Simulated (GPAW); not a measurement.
Two runs on Mg2NCl (R-3m).

```xyz
4
Lattice="1.6607 0.9588 6.0030 -1.6607 0.9588 6.0030 0.0000 -1.9176 6.0030" Properties=species:S:1:pos:R:3 pbc="T T T"
Mg    0.0000    0.0000    4.0127
Mg    0.0000    0.0000   13.9963
N     0.0000    0.0000    9.0045
Cl    0.0000    0.0000    0.0000
```

The cell and positions are those that the Materials Project relaxed with its own functionals (PBE, PBE+U or r2SCAN), kept fixed.

The first (GPAW, G0W0 on LDA, PAW, 4×4×4 mesh, 122 bands, screening to 96 eV, Godby-Needs plasmon pole) moved the gap on the mesh from 2.16 eV to 3.44 eV.

**Question.** What gap does the second give (GPAW, one-shot PBE0 on LDA, PAW, 4×4×4 mesh, static)?

4.24 eV, that is +0.80 eV from the first. A hybrid holds a fixed share of exchange, and no screening is computed.

Measured cost of this study's runs, whether or not they are used above (GPAW, Mg2NCl, 4 atoms, cutoff 600 eV), all on 4 MPI ranks of Arm Neoverse V1, shared host:

| run | level | k-mesh | bands | screening cutoff | frequencies | wall time |
| --- | --- | --- | --- | --- | --- | --- |
| SCF | LDA | 8×8×8 | – | – | – | 45 s |
| states at fixed density | LDA | 4×4×4 | 273 | – | – | 54 s |
| G0W0 | LDA | 4×4×4 | 122 | 96 eV | plasmon pole | 3.2 min |
| hybrid levels | PBE0 on LDA | 4×4×4 | – | – | – | 4.5 s |

Each time is that of one step. Some steps read the files of earlier runs, which need not all be listed here.

[Paths, hosts, dates, memory and timing lines, banners, echoed tables and standing remarks are left out of the program output.]

[Logs are printed without paths, hosts, clocks, repeated set-up lines and the standing remarks that a program may print on its own settings, such as how far it seeks lower states.]

[Runs of the session that timed out or met a known fault of the program may be left out.]

[Hosts, paths, dates, database ids (printed as entryN), source tags and the programs' standing remarks are cut or masked in the printed files.]
